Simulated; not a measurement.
**Charge state −1 of Sb_Mg in MgF2 (P4_2/mnm)**

Wanted: the geometry of Sb_Mg at charge −1 in MgF2 (P4_2/mnm), and the states that it brings. We take a cell of 72 host atoms with 1 Mg taken out and 1 Sb put in.

Main program and level: unnamed code; plane-wave PAW DFT, PBEsol; relaxation and single points of a defect supercell at fixed charge in a uniform background.

### 1. The starting structure

The cell holds 72 atoms: 23 Mg, 48 F and 1 Sb. Its edges and angles: a = 9.279 Å, b = 9.279 Å, c = 9.191 Å, α = 90.0°, β = 90.0°, γ = 90.0°. It derives from MgF2 (space group P4_2/mnm). Nearest the centre at fractional (0.500, 0.500, 0.667): Sb68 at 0.00 Å, F15 at 1.99 Å, F71 at 1.99 Å, F28 at 2.00 Å, F54 at 2.00 Å, F34 at 2.00 Å, F48 at 2.00 Å, Mg62 at 3.06 Å. The cell carries charge −1.

Structure file:

```xyz
72
Lattice="9.2787 0.0000 0.0000 0.0000 9.2787 0.0000 0.0000 0.0000 9.1909" Properties=species:S:1:pos:R:3 pbc="T T T"
Mg    2.3197    2.3197    1.5318
Mg    0.0000    0.0000    0.0000
F     3.2315    3.2315    0.0000
F     3.7276    0.9118    1.5318
F     1.4079    1.4079    0.0000
F     0.9118    3.7276    1.5318
Mg    2.3197    2.3197    4.5955
Mg    0.0000    0.0000    3.0636
F     3.2315    3.2315    3.0636
F     3.7276    0.9118    4.5955
F     1.4079    1.4079    3.0636
F     0.9118    3.7276    4.5955
Mg    2.3197    2.3197    7.6591
Mg    0.0000    0.0000    6.1273
F     3.2315    3.2315    6.1273
F     3.7276    0.9118    7.6591
F     1.4079    1.4079    6.1273
F     0.9118    3.7276    7.6591
Mg    2.3197    6.9591    1.5318
Mg    0.0000    4.6394    0.0000
F     3.2315    7.8709    0.0000
F     3.7276    5.5512    1.5318
F     1.4079    6.0472    0.0000
F     0.9118    8.3669    1.5318
Mg    2.3197    6.9591    4.5955
Mg    0.0000    4.6394    3.0636
F     3.2315    7.8709    3.0636
F     3.7276    5.5512    4.5955
F     1.4079    6.0472    3.0636
F     0.9118    8.3669    4.5955
Mg    2.3197    6.9591    7.6591
Mg    0.0000    4.6394    6.1273
F     3.2315    7.8709    6.1273
F     3.7276    5.5512    7.6591
F     1.4079    6.0472    6.1273
F     0.9118    8.3669    7.6591
Mg    6.9591    2.3197    1.5318
Mg    4.6394    0.0000    0.0000
F     7.8709    3.2315    0.0000
F     8.3669    0.9118    1.5318
F     6.0472    1.4079    0.0000
F     5.5512    3.7276    1.5318
Mg    6.9591    2.3197    4.5955
Mg    4.6394    0.0000    3.0636
F     7.8709    3.2315    3.0636
F     8.3669    0.9118    4.5955
F     6.0472    1.4079    3.0636
F     5.5512    3.7276    4.5955
Mg    6.9591    2.3197    7.6591
Mg    4.6394    0.0000    6.1273
F     7.8709    3.2315    6.1273
F     8.3669    0.9118    7.6591
F     6.0472    1.4079    6.1273
F     5.5512    3.7276    7.6591
Mg    6.9591    6.9591    1.5318
Mg    4.6394    4.6394    0.0000
F     7.8709    7.8709    0.0000
F     8.3669    5.5512    1.5318
F     6.0472    6.0472    0.0000
F     5.5512    8.3669    1.5318
Mg    6.9591    6.9591    4.5955
Mg    4.6394    4.6394    3.0636
F     7.8709    7.8709    3.0636
F     8.3669    5.5512    4.5955
F     6.0472    6.0472    3.0636
F     5.5512    8.3669    4.5955
Mg    6.9591    6.9591    7.6591
Sb    4.6394    4.6394    6.1273
F     7.8709    7.8709    6.1273
F     8.3669    5.5512    7.6591
F     6.0472    6.0472    6.1273
F     5.5512    8.3669    7.6591
```

Known beforehand: the electronic dielectric constant, (2.03, 2.03, 2.06), and the static one, (5.73, 5.73, 4.84), from a response run on this crystal (DFPT, PBEsol) at that run's own cell.

The cell's shortest repeat is 9.2 Å.

### 2. Relaxation, PBEsol

Random displacements of about 0.05 Å break the site symmetry at the start, so that the relaxation can reach a distorted minimum if there is one. Forces are taken at one point at (¼, ¼, ¼). The cell holds 1 electron more than the neutral one, with a uniform background that keeps it neutral on the whole.

qm1.relax/input.yaml

```yaml
crystal:
  lattice:
    - [4.63936861, 0.0, 0.0]
    - [0.0, 4.63936861, 0.0]
    - [0.0, 0.0, 3.06364118]
  atoms:
    - { symbol: Mg, position: [0.5, 0.5, 0.5] }
    - { symbol: Mg, position: [0.0, 0.0, 0.0] }
    - { symbol: F, position: [0.69653738, 0.69653738, 0.0] }
    - { symbol: F, position: [0.80346262, 0.19653738, 0.5] }
    - { symbol: F, position: [0.30346262, 0.30346262, 0.0] }
    - { symbol: F, position: [0.19653738, 0.80346262, 0.5] }
  supercell: [2, 2, 3]
  defects: [{ substitution: { at: 67, symbol: Sb } }]
total_charge: -1
basis:
  ecutwfc: 420
  xc_grid: 2
hamiltonian:
  xc: pbesol
  pseudopotentials: { kind: paw, paw: { folder: soft_1 }, xc_functional: pbe }
kpoints:
  mp_grid: { grid: [1, 1, 1], shift: [0.25, 0.25, 0.25] }
scf:
  occupations: { method: fixed }
  max_iter: 100
output:
  forces: true
  charged_corrections: { epsilon: [2.03, 2.03, 2.06], static_epsilon: [5.73, 5.73, 4.84] }
relax:
  f_tol: 0.02
  max_steps: 80
  random_displacement: { amplitude: 0.05, seed: 6548 }
checkpoint:
  write: "../qm1.relax.run"
  compress: false
  write_wavefunctions: true
  write_every: 100000
```

Started as:

```sh
$ dft run input.yaml --threads 4 --pin off --max-ram 15073MiB --backend cpu --events-out ev --progress --plain --runs-dir out
```

Numbers of over 12 decimals in the logs are rounded to 6 here.

What it wrote:

```text
[... repeated set-up lines and file paths are left out, and long positions are rounded to six places ...]
Engine: dft, aarch64-unknown-linux-gnu
Pseudopotentials: kind: paw
Pseudopotential: Mg, paw, valence charge 10, recommended cutoff 420 eV (normal), soft_1/Mg.paw
Pseudopotential: F, paw, valence charge 7, recommended cutoff 420 eV (normal), soft_1/F.paw
Pseudopotential: Sb, paw, valence charge 15, recommended cutoff 420 eV (normal), soft_1/Sb.paw
Functional definition: PBEsol
  exchange = pbesol_x
  correlation = pbesol_c
Crystal: 72 atoms, lattice volume = 791.292 Å³
Basis set: ecut = 420 eV, 15483 PW (Γ), exchange–correlation on 128×128×128 points (8 copies of the dense FFT grid, shifted against one another)
Bands: 363, of which v1, the nominal top of the filled ones, is band 291 counted from 1 (290 counted from 0)
Symmetry: 1 space group operations
k-points: 1
Non-local potential: Mg, projectors of the file, l = 0: 3, l = 1: 2, l = 2: 1
Non-local potential: F, projectors of the file, l = 0: 2, l = 1: 2, l = 2: 1
Non-local potential: Sb, projectors of the file, l = 0: 2, l = 1: 2, l = 2: 2, l = 3: 1
PAW form: soft (Blöchl's): semilocal exchange-correlation on the pseudo side does not see the compensation charge
PAW frozen core: Mg, regenerated for the run's functional, and the local potential with it (the file was generated under x = pbe(κ = 0.804, μ = 0.219515), c = pbe(β = 0.066725))
PAW frozen core: F, regenerated for the run's functional, and the local potential with it (the file was generated under x = pbe(κ = 0.804, μ = 0.219515), c = pbe(β = 0.066725))
PAW frozen core: Sb, regenerated for the run's functional, and the local potential with it (the file was generated under x = pbe(κ = 0.804, μ = 0.219515), c = pbe(β = 0.066725))
PAW one-centre angular grid: Mg, 110 points (default); XC on 64 Gauss nodes
PAW one-centre angular grid: F, 110 points (default); XC on 64 Gauss nodes
PAW one-centre angular grid: Sb, 590 points (default); XC on 64 Gauss nodes
Initial density: superposition of atomic densities (chi_scale 0.1, normalization cell, long waves kept (reshape's long-wave potential 0.11 eV rms))
Initial wavefunctions: pseudopotential atomic-orbital guess
Functional: x = pbesol(κ = 0.804, μ = 0.123457), c = pbesol(β = 0.046)
SCF iter   1: F=—  HF=-88930.947726 eV  |F-HF|=—  |Δ(HF+E_count)|=         —  Δρ=1.16e-1  dr2=7.36e1  ethr=3.10e-3  ⟨swp⟩=4.0  Hψ=1124  notcnv=0  defer=67
preconditioner: auto → Resta (q_TF=auto, 2.592 Å⁻¹)  ε∞=3.7  [insulator: Δε(μ)=0.742 eV  Ē_g=13.736 eV  n_scr=250 (ndim 8)  ℏωp=22.6 eV  f_vac=0.004  ε∞_Penn≈3.7]
SCF iter   2: F=—  HF=-88908.652079 eV  |F-HF|=—  |Δ(HF+E_count)|=    2.23e1  Δρ=4.66e-2  dr2=1.53e1  ethr=3.10e-3  ⟨swp⟩=3.0  Hψ=664  notcnv=0  defer=70
SCF iter   3: F=—  HF=-88905.581032 eV  |F-HF|=—  |Δ(HF+E_count)|=    3.07e0  Δρ=1.85e-2  dr2=3.25e0  ethr=2.63e-3  ⟨swp⟩=3.0  Hψ=662  notcnv=0  defer=66
SCF iter   4: F=—  HF=-88904.675051 eV  |F-HF|=—  |Δ(HF+E_count)|=   9.06e-1  Δρ=4.56e-3  dr2=2.55e-1  ethr=5.58e-4  ⟨swp⟩=3.0  Hψ=449  notcnv=0  defer=70
SCF iter   5: F=—  HF=-88904.678812 eV  |F-HF|=—  |Δ(HF+E_count)|=   3.76e-3  Δρ=2.78e-3  dr2=8.56e-2  ethr=4.38e-5  ⟨swp⟩=3.0  Hψ=591  notcnv=0  defer=70
SCF iter   6: F=—  HF=-88904.668865 eV  |F-HF|=—  |Δ(HF+E_count)|=   9.95e-3  Δρ=1.07e-3  dr2=1.06e-2  ethr=1.47e-5  ⟨swp⟩=3.0  Hψ=500  notcnv=0  defer=70
SCF iter   7: F=—  HF=-88904.673004 eV  |F-HF|=—  |Δ(HF+E_count)|=   4.14e-3  Δρ=7.59e-4  dr2=5.27e-3  ethr=1.82e-6  ⟨swp⟩=3.0  Hψ=497  notcnv=0  defer=70
SCF iter   8: F=—  HF=-88904.674396 eV  |F-HF|=—  |Δ(HF+E_count)|=   1.39e-3  Δρ=2.26e-4  dr2=7.62e-4  ethr=9.06e-7  ⟨swp⟩=2.0  Hψ=582  notcnv=0  defer=70
SCF iter   9: F=—  HF=-88904.674459 eV  |F-HF|=—  |Δ(HF+E_count)|=   6.36e-5  Δρ=1.20e-4  dr2=1.92e-4  ethr=1.31e-7  ⟨swp⟩=2.0  Hψ=496  notcnv=0  defer=70
SCF iter  10: F=—  HF=-88904.674452 eV  |F-HF|=—  |Δ(HF+E_count)|=   7.63e-6  Δρ=4.29e-5  dr2=2.36e-5  ethr=3.30e-8  ⟨swp⟩=2.0  Hψ=491  notcnv=0  defer=70
SCF iter  11: F=-88904.674449 eV  HF=-88904.674452 eV  |F-HF|=2.11e-6  |Δ(HF+E_count)|=   5.41e-8  Δρ=1.79e-5  dr2=3.34e-6  ethr=1.72e-9  ⟨swp⟩=4.0  Hψ=1139  notcnv=0
SCF 1 converged in 11 iterations: F = -88904.674449 eV  dr2 = 3.34e-6
  greatest PAW one-centre occupation: 1.000 electrons in one spin orbital (limit 2), on the Mg atom at site 36 (counted from 0), in its partial waves of l = 0
relax step   1: F+E_penalty+E_count = -88904.67444947 eV  Δ(F+E_penalty+E_count) = +0.000e0 eV  max|allowed force component| = 3.058e0 eV/Å  Δτ_max = 0.0000 Å  (11 SCF iters, dr2 threshold 1.00e-5 eV, accepted)
[... the SCF cycles and remarks between the steps are left out from here to the last step ...]
relax step   2: F+E_penalty+E_count = -88907.33215171 eV  Δ(F+E_penalty+E_count) = -2.658e0 eV  max|allowed force component| = 2.092e0 eV/Å  Δτ_max = 0.1499 Å  (28 SCF iters, dr2 threshold 1.00e-4 eV, accepted)
relax step   3: F+E_penalty+E_count = -88908.95315152 eV  Δ(F+E_penalty+E_count) = -1.621e0 eV  max|allowed force component| = 1.519e0 eV/Å  Δτ_max = 0.1962 Å  (15 SCF iters, dr2 threshold 1.00e-4 eV, accepted)
relax step   4: F+E_penalty+E_count = -88909.96069006 eV  Δ(F+E_penalty+E_count) = -1.008e0 eV  max|allowed force component| = 5.187e-1 eV/Å  Δτ_max = 0.2000 Å  (7 SCF iters, dr2 threshold 1.00e-4 eV, accepted)
relax step   5: F+E_penalty+E_count = -88910.21206376 eV  Δ(F+E_penalty+E_count) = -2.514e-1 eV  max|allowed force component| = 8.327e-1 eV/Å  Δτ_max = 0.1667 Å  (6 SCF iters, dr2 threshold 3.14e-5 eV, accepted)
relax step   6: F+E_penalty+E_count = -88910.47565152 eV  Δ(F+E_penalty+E_count) = -2.636e-1 eV  max|allowed force component| = 2.501e-1 eV/Å  Δτ_max = 0.2000 Å  (6 SCF iters, dr2 threshold 8.08e-5 eV, accepted)
relax step   7: F+E_penalty+E_count = -88910.50693904 eV  Δ(F+E_penalty+E_count) = -3.129e-2 eV  max|allowed force component| = 4.380e-1 eV/Å  Δτ_max = 0.1896 Å  (7 SCF iters, dr2 threshold 5.64e-6 eV, accepted)
relax step   8: F+E_penalty+E_count = -88910.53476923 eV  Δ(F+E_penalty+E_count) = -2.783e-2 eV  max|allowed force component| = 4.121e-1 eV/Å  Δτ_max = 0.2000 Å  (7 SCF iters, dr2 threshold 1.73e-5 eV, accepted)
relax step   9: F+E_penalty+E_count = -88910.57388367 eV  Δ(F+E_penalty+E_count) = -3.911e-2 eV  max|allowed force component| = 8.681e-2 eV/Å  Δτ_max = 0.0949 Å  (5 SCF iters, dr2 threshold 1.00e-4 eV, accepted)
relax step  10: F+E_penalty+E_count = -88910.57276588 eV  Δ(F+E_penalty+E_count) = +1.118e-3 eV  max|allowed force component| = 1.203e-1 eV/Å  Δτ_max = 0.0518 Å  (7 SCF iters, dr2 threshold 4.71e-7 eV, rejected (line search))
relax step  11: F+E_penalty+E_count = -88910.57964083 eV  Δ(F+E_penalty+E_count) = -5.757e-3 eV  max|allowed force component| = 4.750e-2 eV/Å  Δτ_max = 0.0254 Å  (8 SCF iters, accepted)
relax step  12: F+E_penalty+E_count = -88910.58573187 eV  Δ(F+E_penalty+E_count) = -6.091e-3 eV  max|allowed force component| = 1.065e-1 eV/Å  Δτ_max = 0.0806 Å  (8 SCF iters, accepted)
relax step  13: F+E_penalty+E_count = -88910.58652018 eV  Δ(F+E_penalty+E_count) = -7.883e-4 eV  max|allowed force component| = 6.432e-2 eV/Å  Δτ_max = 0.0147 Å  (5 SCF iters, dr2 threshold 3.40e-6 eV, accepted)
relax step  14: F+E_penalty+E_count = -88910.58772897 eV  Δ(F+E_penalty+E_count) = -1.209e-3 eV  max|allowed force component| = 2.460e-2 eV/Å  Δτ_max = 0.0091 Å  (5 SCF iters, dr2 threshold 1.51e-6 eV, accepted)
relax step  15: F+E_penalty+E_count = -88910.58835604 eV  Δ(F+E_penalty+E_count) = -6.271e-4 eV  max|allowed force component| = 2.505e-2 eV/Å  Δτ_max = 0.0372 Å  (7 SCF iters, accepted)
SCF iter   1: F=—  HF=-88910.587215 eV  |F-HF|=—  |Δ(HF+E_count)|=         —  Δρ=5.36e-4  dr2=1.32e-3  ethr=3.75e-6  ⟨swp⟩=5.0  Hψ=700  notcnv=0  defer=70
SCF iter   2: F=—  HF=-88910.586932 eV  |F-HF|=—  |Δ(HF+E_count)|=   2.84e-4  Δρ=2.57e-4  dr2=2.33e-4  ethr=2.28e-7  ⟨swp⟩=2.0  Hψ=589  notcnv=0  defer=67
SCF iter   3: F=—  HF=-88910.586921 eV  |F-HF|=—  |Δ(HF+E_count)|=   1.03e-5  Δρ=7.62e-5  dr2=2.38e-5  ethr=4.00e-8  ⟨swp⟩=2.0  Hψ=565  notcnv=0  defer=66
SCF iter   4: F=—  HF=-88910.588741 eV  |F-HF|=—  |Δ(HF+E_count)|=   1.82e-3  Δρ=2.96e-5  dr2=4.05e-6  ethr=4.09e-9  ⟨swp⟩=2.0  Hψ=563  notcnv=0  defer=66
SCF iter   5: F=—  HF=-88910.588741 eV  |F-HF|=—  |Δ(HF+E_count)|=   3.34e-7  Δρ=6.12e-6  dr2=2.02e-7  ethr=6.96e-10  ⟨swp⟩=2.0  Hψ=490  notcnv=0  defer=66
SCF iter   6: F=-88910.588741 eV  HF=-88910.588741 eV  |F-HF|=4.65e-8  |Δ(HF+E_count)|=   7.39e-8  Δρ=3.68e-6  dr2=6.74e-8  ethr=1.72e-11  ⟨swp⟩=4.0  Hψ=1160  notcnv=0
SCF 16 converged in 6 iterations: F = -88910.588741 eV  dr2 = 6.74e-8
relax step  16: F+E_penalty+E_count = -88910.58874099 eV  Δ(F+E_penalty+E_count) = -3.850e-4 eV  max|allowed force component| = 1.745e-2 eV/Å  Δτ_max = 0.0073 Å  (6 SCF iters, accepted)
NSCF: frozen V_eff on 1 k-points
the band table was solved once a step of the walk had ended and its energy, with any forces and stress, was formed, with the checks that follow a solve (1478 applications of the Hamiltonian). They found nothing against the state; [...]
SCF converged after 6 iterations
Free energy (F): -88910.588741 eV
Harris-Foulkes:  -88910.588741 eV  (|F-HF|=4.65e-8)
Internal energy: -88910.588741 eV  (E = F + TS)
E sigma→0 (E₀):  -88910.588741 eV
Fermi energy:    8.007708 eV
--- Per-component energies (eV) ---
  E_band       = -9600.102601
  E_kinetic    = 11364.645279
  E_local      = -66072.759488  (includes V_loc(G=0)·N_el)
  E_nonlocal   = 9087.327217
  E_hartree    = 23237.343249
  E_xc         = -4392.325367
  E_vxc        = -5637.441505  (∫ρ·V_xc dr)
  E_paw        = -20648.251034  (= ΣΔE_a)
  E_vpaw       = -4816.585319  (= ΣTr[D̂ρ^β])
  E_aug_tail   = 0.029374  (compensation charges beyond the density's cutoff)
  E_ewald      = -41490.320908
  E_core_change = 3.722936  (= ΣΔE_core)
  E_smearing   = -0.000000  (= −TS)
  E_closure    = -0.000000  (closes the sum)
  E_deformation_potential = -13.098452  (in the stress; not in F)
  Σ components = -88910.588741   (vs F -88910.588741, Δ=0.00e0)
--- Forces (eV/Å), atoms counted from 1 ---
  atom   1  Mg    -0.00218462     0.00048397    -0.00140840
  atom   2  Mg     0.00169214    -0.00179387     0.00086252
  [... 12 atoms left out ...]
  atom  15  F      0.00281421     0.00615194     0.00005787
  [... 12 atoms left out ...]
  atom  28  F     -0.00479025     0.00362102     0.00950535
  [... 5 atoms left out ...]
  atom  34  F     -0.00204317     0.00595545    -0.01536364
  atom  35  F      0.00621993     0.00269209     0.00028778
  [... 12 atoms left out ...]
  atom  48  F      0.00071937     0.00200911    -0.00435537
  [... 5 atoms left out ...]
  atom  54  F     -0.00635565     0.00378531    -0.00081171
  [... 1 atom left out ...]
  atom  56  Mg    -0.00228782     0.00389013    -0.01093500
  [... 5 atoms left out ...]
  atom  62  Mg     0.00006076    -0.00052814     0.00502042
  [... 5 atoms left out ...]
  atom  68  Sb     0.00164008    -0.01745381     0.00981151
  [... 2 atoms left out ...]
  atom  71  F     -0.01189883    -0.00164826     0.00258058
  [... 1 atom left out ...]
  max |Σ_I F_I| component: 1.05e-4 eV/Å
--- Charged-cell corrections in eV (Makov–Payne, q = -1.000 e, ε = [5.730, 5.730, 4.840]) ---
  F (periodic)     = -88910.588741  (uncorrected; the corrections below are reported, never added to it)
  E_corr1          = +0.406973  (monopole, q²α_M/2ε̄L, of the cell on which ε is isotropic)
  F Makov-Payne    = -88910.181768  (F + E_corr1; no measured alignment; for a localised charge, not one spread in a band: unchecked)
  no potential alignment in this run, which stands beside a crystal: run the host's input off dft write-host-input, and read the two finished runs by dft place-levels (neither reads a slab, a wire or a sheet, whose cell leaves a vacuum)
--- Band table (eV) ---
  k-point 0: bands = ["-68.1313", "-68.1302", "-68.1290", "-68.0882", [... 355 left out ...] "18.1149", "18.1451", "18.1783", "18.2235"]
--- Relaxed structure (16 steps of the walk, 15 accepted, 0 SCFs on fresh bases) ---
  F+E_penalty+E_count = -88910.58874099 eV   max|allowed force component| = 1.745e-2 eV/Å
  atoms:
    - { symbol: Mg, position: [0.247980, 0.244890, 0.167005] }
    - { symbol: Mg, position: [0.002631, -0.002550, 0.001617] }
    [... 12 atoms left out ...]
    - { symbol: F, position: [0.312960, 0.359502, 0.666975] }
    [... 12 atoms left out ...]
    - { symbol: F, position: [0.370866, 0.582441, 0.445147] }
    [... 5 atoms left out ...]
    - { symbol: F, position: [0.370021, 0.581311, 0.889331] }
    - { symbol: F, position: [0.134819, 0.659074, 0.666759] }
    [... 12 atoms left out ...]
    - { symbol: F, position: [0.615723, 0.387902, 0.464285] }
    [... 5 atoms left out ...]
    - { symbol: F, position: [0.616078, 0.388349, 0.869793] }
    [... 1 atom left out ...]
    - { symbol: Mg, position: [0.507792, 0.487150, 0.009462] }
    [... 5 atoms left out ...]
    - { symbol: Mg, position: [0.507829, 0.487291, 0.324795] }
    [... 5 atoms left out ...]
    - { symbol: Sb, position: [0.463437, 0.559793, 0.667152] }
    [... 2 atoms left out ...]
    - { symbol: F, position: [0.674265, 0.670363, 0.666817] }
    [... 1 atom left out ...]
```

It took 4.6 min on 4 threads of Arm Neoverse V1, shared host; peak memory 1.8 GiB; 16 min of CPU time.

Step by step:

| step | energy less that of the first step (eV) | largest force component (eV/Å) |
| --- | --- | --- |
| 1 | 0.0000 | 3.0583 |
| 2 | -2.6577 | 2.0916 |
| 3 | -4.2787 | 1.5194 |
| 4 | -5.2862 | 0.5187 |
| 5 | -5.5376 | 0.8327 |
| 6 | -5.8012 | 0.2501 |
| 7 | -5.8325 | 0.4380 |
| 8 | -5.8603 | 0.4121 |
| 9 | -5.8994 | 0.0868 |
| 10 | -5.8983 | 0.1203 |
| 11 | -5.9052 | 0.0475 |
| 12 | -5.9113 | 0.1065 |
| 13 | -5.9121 | 0.0643 |
| 14 | -5.9133 | 0.0246 |
| 15 | -5.9139 | 0.0251 |
| 16 | -5.9143 | 0.0175 |

Relaxation step 10 was tried and not accepted.

The atoms that moved most (Å, from the sites as typed, ahead of the random displacement, the mean shift of all atoms taken out):

| atom | dx | dy | dz | length |
| --- | --- | --- | --- | --- |
| Sb68 | -0.338 | 0.558 | 0.002 | 0.652 |
| F34 | -0.293 | -0.154 | 0.512 | 0.610 |
| F28 | -0.285 | -0.144 | -0.507 | 0.599 |
| F33 | -0.258 | 0.369 | -0.003 | 0.450 |
| F54 | 0.166 | -0.121 | 0.333 | 0.391 |
| F48 | 0.163 | -0.125 | -0.331 | 0.389 |
| F15 | -0.326 | 0.107 | 0.000 | 0.344 |
| F71 | 0.210 | 0.176 | -0.001 | 0.274 |

The largest force component ends at 0.0175 eV/Å, within the tolerance of 0.02 eV/Å. The energy fell by 5.91 eV, counted from the randomly displaced start.

Neighbours of Sb68 at the end:

| atom | distance (Å) |
| --- | --- |
| F71 | 2.209 |
| F28 | 2.224 |
| F34 | 2.227 |
| F15 | 2.325 |
| F54 | 2.829 |
| F48 | 2.831 |
| Mg31 | 3.062 |
| Mg25 | 3.069 |

Among the bonds that opened: F48–Sb68 2.00 to 2.83 Å; F54–Sb68 2.00 to 2.83 Å.

(Part 1 of 2 ends here.)

[Logs are printed without paths, hosts, clocks, repeated set-up lines and the standing remarks that a program may print on its own settings, such as how far it seeks lower states.]

[Hosts, paths, dates, database ids (printed as entryN), source tags and the programs' standing remarks are cut or masked in the printed files.]

[A defect's name tells the site on which it was built; relaxed atoms can leave that site.]

[For some hosts the program warned that the k-mesh of the response run may be too coarse for force constants and the static dielectric constant; such warnings are not shown here.]
